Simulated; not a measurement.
Rows from a G0W0 calculation on LaNbO4 (C2/c) (G0W0 on LDA, plane waves, PAW; 4×4×4 mesh, 125 empty bands, screening to 48 eV), in eV. Spin-orbit coupling is left out.

| row | Σx | Σc | Vxc | Z |
| --- | --- | --- | --- | --- |
| A | -11.75 | -4.45 | -18.09 | 0.80 |
| B | -13.14 | -4.67 | -19.97 | 0.79 |
| C | -14.07 | -4.72 | -21.14 | 0.79 |
| D | -13.79 | -4.75 | -20.72 | 0.78 |
| E | -25.60 | 4.72 | -20.91 | 0.76 |
| F | -25.83 | 4.77 | -21.07 | 0.76 |

**Question.** Which rows are filled states and which are empty ones, and how can one tell?

Filled: E and F. Empty: A, B, C and D. The sign of Σc tells: for a filled state bare exchange, which holds its interaction with itself, lies below Vxc (Σx − Vxc is -4.7 eV or lower here) and screening gives part back as a positive Σc. For an empty state Σx lies above Vxc (+6.3 eV or more) and the Coulomb hole leaves Σc negative.

Measured cost: 11 s on 1 × NVIDIA GB200 (shared by up to 2 runs) with 24 threads of Arm Neoverse V2, shared host (G0W0, LDA, LaNbO4, 12 atoms, k-mesh 4×4×4, cutoff 420 eV, 125 empty bands, screening cutoff 48 eV, contour deformation).

[Runs of the session that timed out or met a known fault of the program may be left out.]

[Cells called generated may have been cut or substituted from an entry of the Crystallography Open Database or the Materials Project.]

[Hosts, paths, dates, database ids (printed as entryN), source tags and the programs' standing remarks are cut or masked in the printed files.]
